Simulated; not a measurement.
# Optical spectrum of AlN, level by level, part 2 of 2

How far do the settings move the optical read-outs of AlN? The cell comes from an older database entry, whose edges can differ from later determinations, mostly by under a per cent.

DFT, PBE, plane-wave PAW, default files, scalar-relativistic, independent-particle optical response without local fields.

So far. Step 4 (Hybrid HSE06): Against “base functional on a coarse mesh, 8×8×5”: ε∞ goes from 4.59 to 3.85 and the least direct gap goes from 4.21 to 5.58 eV, at 282 times that run's time. Step 5 (Functional r2SCAN): ε∞ goes from 4.65 to 4.19, the least direct gap goes from 4.21 to 4.86 eV, the onset goes from 4.38 to 5.04 eV and the main peak goes from 7.96 to 8.74 eV, at 1.5 times the base run's time.

The database entry behind the starting cell differs from later determinations by our own check (inner coordinate u about 0.002 short), so it need not match the best structure at ambient conditions.

In doubt: masses and optical values from hybrid runs of this build are listed as unsure, which bears on optical spectra.

### Step 6. Functional LDA (continued)

Level of this step: DFT, LDA, plane-wave PAW, default files, scalar-relativistic, independent-particle optical response without local fields.

The Im ε, E ∥ x or y has structure finer than the step of the table below, so its rows give means over 0.5 eV, whole bins alone (the curve runs from 0 to 20 eV). Peaks (eV: height): base run 7.95: 10.0, 10.80: 7.49, 11.80: 6.00; functional LDA 7.85: 10.5, 10.65: 7.53, 11.60: 6.12.

The runs together, line E ∥ x or y. Im ε, E ∥ x or y against photon energy; means over each step:

```csv
photon energy (eV),base run,functional LDA
4.0,4.3e-4,1.8e-4
4.5,0.326,0.299
5.0,0.800,0.798
5.5,1.04,1.05
6.0,2.08,2.54
6.5,4.51,4.93
7.0,6.73,7.34
7.5,8.52,9.12
8.0,9.20,9.17
8.5,6.40,6.17
9.0,5.77,5.71
9.5,4.04,4.01
10.0,4.55,4.90
10.5,5.29,6.09
11.0,5.90,5.07
11.5,4.85,5.53
12.0,5.52,5.68
12.5,5.41,5.25
13.0,4.70,4.34
13.5,3.52,3.21
14.0,2.95,2.87
14.5,2.43,2.18
15.0,1.74,1.61
15.5,1.39,1.32
16.0,1.19,1.12
16.5,1.03,1.00
17.0,0.945,0.859
17.5,0.612,0.521
18.0,0.460,0.452
18.5,0.440,0.430
19.0,0.411,0.399
19.5,0.371,0.349
```

ε∞ goes from 4.65 to 4.73, the least direct gap goes from 4.21 to 4.24 eV, the onset goes from 4.38 to 4.41 eV and the main peak goes from 7.96 to 7.83 eV, at 1.4 times the base run's time.

### Step 7. Functional PBEsol

Another local or semilocal functional on the same cell shows how much of the result is the choice of functional.

This step: DFT, PBEsol, plane-wave PAW, default files, scalar-relativistic, independent-particle optical response without local fields.

File input.yaml:

```yaml
crystal:
  lattice:
    - [3.113, 0.0, 0.0]
    - [-1.5565, 2.695937082, 0.0]
    - [0.0, 0.0, 4.981]
  atoms:
    - { symbol: Al, position: [0.6666666667, 0.3333333333, 0.5] }
    - { symbol: Al, position: [0.3333333333, 0.6666666667, 0.0] }
    - { symbol: "N", position: [0.6666666667, 0.3333333333, 0.88] }
    - { symbol: "N", position: [0.3333333333, 0.6666666667, 0.38] }
kpoints:
  mp_grid: { grid: [8, 8, 5] }
scf:
  occupations: { method: fixed }
hamiltonian:
  xc: pbesol
  pseudopotentials: { kind: paw }
output:
  optics:
    e_range: [0, 20]
    de: 0.05
    sigma: 0.1
    nscf_kmesh: { grid: [12, 12, 6] }
    bands: { spectra_wanted_up_to: 20 }
```

Command:

```sh
$ dft run input.yaml --threads 4 --pin off --max-ram 8192MiB --backend cpu --events-out ev --progress --plain --runs-dir out
```

Numbers of over 12 decimals in the logs are rounded to 6 here.

The program printed:

```text
[...]
Crystal: 4 atoms, lattice volume = 41.803 Å³
Basis set: ecut = 420 eV, 809 PW (Γ)
Bands: 12, of which v1, the nominal top of the filled ones, is band 8 counted from 1 (7 counted from 0)
[...]
k-points: 30 of 320 (time reversal used)
[...]
SCF 1 converged in 7 iterations: F = -1811.915190 eV  dr2 = 3.97e-12
[...]
SCF converged after 7 iterations
Free energy (F): -1811.915190 eV
[...]
Fermi energy:    7.020622 eV
[...]
(head of the table of spectra)
# eps_inf(xx yy zz) = 4.689204 4.689204 4.880619
# eps_inf_bands = all
# eps_inf_summed_bands(xx yy zz) = 4.652419 4.652419 4.844294
# eps_inf_completed(xx yy zz) = 4.689204 4.689204 4.880619
# k_sum = mesh_cells
# eps2_relative_error = 0.0012
# eps_inf_relative_error = 0.0038
# f_sum_n_eff(xx yy zz) = 12.415497 12.415497 12.409041 of n_electrons = 16.000000
# f_sum_n_eff_momentum_only(xx yy zz) = 13.237612 13.237612 13.253047
# n_bands = 31
# n_bands_set_by = photon_energy
# valid_up_to_ev = 30.193545
# evaluated_top_ev = 48.450000
# all_electron_strengths = true
# band_completion = completed
# lanczos_steps = 8
# wanted_up_to_ev = 20.000000
# change_inside_cells = 0.0013 (estimated)
```

Wall time 14 s (4 threads of Arm Neoverse V1, shared host); peak memory 0.68 GiB; 53 s of CPU time.

This step gave:

```
electronic dielectric constant ε∞, mean over x, y and z (by symmetry where fewer were run) : 4.753
absorption onset, first axis (α over 10⁴ cm⁻¹, or the direct gap if that lies higher)      : 4.303 eV
main peak of Im epsilon, first axis                                                        : 7.844 eV
least direct gap on the mesh                                                               : 4.133 eV
spectra valid up to                                                                        : 30.19 eV
program's estimate of the k-sum error in Im epsilon                                        : 0.12 %
electrons in the f-sum                                                                     : 12.42
```

The Im ε, E ∥ x or y has structure finer than the step of the table below, so its rows give means over 0.5 eV, whole bins alone (the curve runs from 0 to 20 eV). Peaks (eV: height): base run 7.95: 10.0, 10.80: 7.49, 11.80: 6.00; functional PBEsol 7.85: 10.3, 10.70: 7.53, 11.65: 6.07.

The runs together, line E ∥ x or y. Im ε, E ∥ x or y against photon energy; means over each step:

```csv
photon energy (eV),base run,functional PBEsol
3.5,0,0
4.0,4.3e-4,0.00391
4.5,0.326,0.438
5.0,0.800,0.858
5.5,1.04,1.10
6.0,2.08,2.69
6.5,4.51,5.06
7.0,6.73,7.42
7.5,8.52,9.00
8.0,9.20,9.06
8.5,6.40,6.13
9.0,5.77,5.64
9.5,4.04,3.93
10.0,4.55,4.81
10.5,5.29,5.84
11.0,5.90,5.26
11.5,4.85,5.26
12.0,5.52,5.55
12.5,5.41,5.25
13.0,4.70,4.54
13.5,3.52,3.31
14.0,2.95,2.95
14.5,2.43,2.29
15.0,1.74,1.66
15.5,1.39,1.34
16.0,1.19,1.15
16.5,1.03,1.02
17.0,0.945,0.919
17.5,0.612,0.564
18.0,0.460,0.453
18.5,0.440,0.433
19.0,0.411,0.402
19.5,0.371,0.358
```

ε∞ goes from 4.65 to 4.75, the least direct gap goes from 4.21 to 4.13 eV, the onset goes from 4.38 to 4.30 eV and the main peak goes from 7.96 to 7.84 eV, at about the same cost.

### Step 8. Cost and result

Times are for 4 threads of Arm Neoverse V1, shared host. Results by setting:

```csv
no.,run,"electronic dielectric constant ε∞, mean over x, y and z (by symmetry where fewer were run)",least direct gap on the mesh (eV),time,memory (GiB)
1,spectrum,4.651,4.213,14 s,0.68
2,"base functional on a coarse mesh, 8×8×5 (k not converged)",4.587,4.213,1.7 s,0.29
3,hybrid HSE06 (k not converged),3.849,5.580,8 min,0.94
4,functional r2SCAN,4.195,4.859,20 s,0.80
5,functional LDA,4.730,4.239,20 s,0.69
6,functional PBEsol,4.753,4.133,14 s,0.68
```

### Step 9. Summary of results

| Property | Result |
| --- | --- |
| electronic dielectric constant ε∞, mean over x, y and z (by symmetry where fewer were run) (independent particles) | 4.65 |
| absorption onset, first axis (α over 10⁴ cm⁻¹, or the direct gap if that lies higher) | 4.38 eV |
| main peak of Im epsilon, first axis | 7.96 eV |

In words: ε∞ moves most in “hybrid HSE06, against base functional on a coarse mesh, 8×8×5” (-16 %), “functional r2SCAN” (-10 %) and “functional PBEsol” (+2 %). The absorption coefficient passes 10⁴ cm⁻¹ at 4.38 eV, in the ultraviolet, so the visible is passed. Across the runs of step 8 the electronic dielectric constant ε∞, mean over x, y and z (by symmetry where fewer were run) runs from 3.85 (hybrid HSE06 (k not converged)) to 4.75 (functional PBEsol), while the wall time spans a factor of 282. Excitons and phonon-assisted transitions are missing, and so are local fields; PBE gaps are as a rule too small, which pulls the onset down and ε∞ up. In the base run ε includes the program's bounded estimate of what the bands above those summed add.

[Logs are printed without paths, hosts, clocks, repeated set-up lines and the standing remarks that a program may print on its own settings, such as how far it seeks lower states.]

[Hosts, paths, dates, database ids (printed as entryN), source tags and the programs' standing remarks are cut or masked in the printed files.]
